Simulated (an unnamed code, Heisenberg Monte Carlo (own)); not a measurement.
**Eu2H6Ru: the spin model worked by hand**

Given the computed couplings of Eu2H6Ru, work out by hand what they imply, and check the program's own numbers.

Main program and level: unnamed code; PBEsol with U = 4.8 eV on Eu f; plane-wave spin-polarised DFT, collinear, default PAW files, exchange couplings from one run's states.

In doubt: couplings from runs with rigid moments are approximate, which bears on exchange couplings and what follows from them.

### 1. Starting point

It takes space group Fm-3m (No. 225, cubic). The conventional cell has a = 7.479 Å, b = 7.479 Å, c = 7.479 Å, α = 90.00°, β = 90.00°, γ = 90.00°. Nearest to Eu lie 12 H at 2.65 Å. Nearest to H lie 1 Ru at 1.72 Å and 4 H at 2.44 Å and 4 Eu at 2.65 Å. Ru has 6 H at 1.72 Å nearest. Farther neighbours are not listed.

### 2. Given

The input, input.yaml:

```yaml
crystal:
  lattice:
    - [0.0, 3.73967069, 3.73967069]
    - [3.73967069, 0.0, 3.73967069]
    - [3.73967069, 3.73967069, 0.0]
  atoms:
    - { symbol: Eu, position: [0.75, 0.75, 0.75], spin: 6.8 }
    - { symbol: Eu, position: [0.25, 0.25, 0.25], spin: 6.8 }
    - { symbol: H, position: [0.76974252, 0.76974252, 0.23025748] }
    - { symbol: H, position: [0.23025748, 0.76974252, 0.23025748] }
    - { symbol: H, position: [0.76974252, 0.23025748, 0.23025748] }
    - { symbol: H, position: [0.23025748, 0.23025748, 0.76974252] }
    - { symbol: H, position: [0.76974252, 0.23025748, 0.76974252] }
    - { symbol: H, position: [0.23025748, 0.76974252, 0.76974252] }
    - { symbol: Ru, position: [0.0, 0.0, 0.0] }
magnetization:
  spin_polarized: true
kpoints:
  mp_grid: { grid: [10, 10, 10] }
  band_path:
    path:
      - [0.0, 0.0, 0.0]
      - [0.5, 0.0, 0.5]
      - [0.625, 0.25, 0.625]
      - [0.375, 0.375, 0.75]
      - [0.0, 0.0, 0.0]
      - [0.5, 0.5, 0.5]
      - [0.5, 0.25, 0.75]
    npoints: 11
hamiltonian:
  xc: pbesol
  hubbard: { sites: [{ species: Eu, l: f, u_eff: 4.8 }] }
scf:
  occupations: { method: fermi_dirac, width: 0.05 }
  lower_state_search: "off"
output:
  write_bands: true
  eigenstates:
    nscf_kmesh: { grid: [10, 10, 10] }
    top_band: c84
    exchange_couplings: { magnetic: [{ species: Eu }], moments: constrained }
checkpoint:
  read: ground.run
```

Started as:

```
dft run input.yaml --threads 4 --pin off --max-ram 15360MiB --backend cpu --events-out ev --progress --plain --runs-dir out
```

Numbers of over 12 decimals in the logs are rounded to 6 here.

Log:

```text
[...]
k-point 0 ↑: bands = [... 24 lower, 9.0229, 9.0794, 9.0794, 9.0794, 9.0817, 9.0817, 9.0817, 9.1516, ... 12 higher]
  k-point 1 ↑: bands = [... 24 lower, 9.0369, 9.0691, 9.0740, 9.0740, 9.0930, 9.0930, 9.0999, 9.1488, ... 12 higher]
  k-point 2 ↑: bands = [... 24 lower, 9.0609, 9.0615, 9.0721, 9.0721, 9.1060, 9.1196, 9.1196, 9.1404, ... 12 higher]
  k-point 46 ↓: bands = [... 24 lower, 13.0011, 14.3741, 14.8293, 15.5842, 16.1333, 16.1742, 16.1874, 16.7999, ... 12 higher]
Occupation matrices written to <dir>
[key lines of the parts left out:]
SCF converged after 2 iterations
Magnetization: 14.0000 μB (35.0000 up, 21.0000 down)
Free energy (F): -23244.333154 eV
Fermi energy:    10.174165 eV
```

The job ended after 11 min (4 threads of Arm Neoverse V2, shared host; peak memory 3.9 GiB).

This run about the ferromagnetic state, at constrained moments, gave the couplings below. The convention is E = −Σ J_ij e_i·e_j over ordered pairs of unit vectors, so every pair counts twice and J > 0 favours parallel moments. The Eu atoms that carry the moments see the same couplings, so one of them stands for all; s is +1 for neighbours whose moment is parallel in this state and −1 for opposed ones.

```
distance (Å)  neighbours z   s   J (meV)
        3.74             6  +1     0.978
        5.29            12  +1      0.16
        6.48             4  +1     0.153
        6.48             4  +1  -0.00858
```

Shells beyond 6.48 Å are left out: from this cut on the running sum stays, over the next shells, within 2.5 % of the sum out to 11.2 Å, so closeness to the program's value is partly built in; the exercise shows the formula.

### 3. Mean-field temperature

Replace the neighbours of one spin by their thermal mean, ⟨e_j⟩ = s_j m ẑ. Since each pair enters the energy twice, the spin feels E = −h e_z with h = 2 J₀ m and J₀ = Σ z s J. A classical unit vector in this field has m = L(h/k_BT), and the Langevin function starts as L(x) ≈ x/3. A solution with m ≠ 0 first appears where 2 J₀/(3 k_BT) = 1.

| distance (Å) | z × s × J | term (meV) | running J₀ (meV) | 2 J₀/3k_B (K) |
| --- | --- | --- | --- | --- |
| 3.74 | 6 × (+1) × (0.978) | 5.87 | 5.87 | 45.4 |
| 5.29 | 12 × (+1) × (0.16) | 1.92 | 7.79 | 60.3 |
| 6.48 | 4 × (+1) × (0.153) | 0.612 | 8.4 | 65.0 |
| 6.48 | 4 × (+1) × (-0.00858) | -0.0343 | 8.37 | 64.7 |

With k_B = 0.08617 meV/K: T = 2 × 8.366 / (3 × 0.08617) = 64.7 K. The program, summing all shells, gives 64.7 K.

### 4. Energies of other orders

The energy of a collinear order is −Σ z s J a spin, with the signs s of that order. Summed by program over every pair out to 11.2 Å, against the free energies of self-consistent runs at a smearing of 0.05 eV (meV a magnetic atom, above «ferro ++»; q in fractions of the reciprocal vectors of the smallest cell):

| typed order | from the couplings | self-consistent | largest moment (μB) |
| --- | --- | --- | --- |
| antiferro +− | 12.9 | 12.0 | 6.77 |

### 5. Summary of results

```
J₀ from the table                     : 8.37 meV
mean-field temperature by hand        : 64.7 K
mean-field temperature of the program : 64.7 K
```

**Reading.** The table gives J₀ = 8.37 meV and a mean-field temperature of 64.7 K, 0.034 % from the program's value. Summed by distance, the neighbours at 3.74 Å support the order most, with 5.87 meV. The couplings miss the energies of the other orders by up to 8 %; leaving out the last 1 Å of pairs moves the sums by under 0.01 meV. Fluctuations lower the estimate: 49.1 K by Tyablikov, 49.0 K by Monte Carlo (own code), smoothed heat-capacity peak and 54.6 K by its susceptibility peak, against 64.7 K in mean field.

**Limits.** In sibling runs with other settings (the kind of rotation and the Hubbard U; 7 of 7 at rigid moments) the mean-field temperature, where this order stays the lowest by its couplings, runs from 26.7 to 79.2 K. This exercise is set only for crystals whose listed pairs give the program's mean-field value within 4 %, so that agreement is no test of the method. Temperatures are for classical spins of fixed length. Couplings of f moments are uncertain: rigid ones can be several times the constrained ones, and both can miss. The cell is a computed entry of a database, at its computed volume; whether it is the phase that this substance takes at low temperature was not checked, so the results belong to this structure alone. The program's own search for lower states was off in the run that this rests on. The 4f shell is half filled, so it carries no orbital moment to first order.

[Logs and program files are shortened in this print: banners, set-up blocks, solver, clock and traceback lines can be left out without a mark of their own.]

[Logs are printed without paths, hosts, clocks, repeated set-up lines and the standing remarks that a program may print on its own settings, such as how far it seeks lower states.]

[Hosts, paths, dates, database ids (printed as entryN), source tags and the programs' standing remarks are cut or masked in the printed files.]

[Where a cell is said to come from a database of computed structures, the database is the Materials Project.]
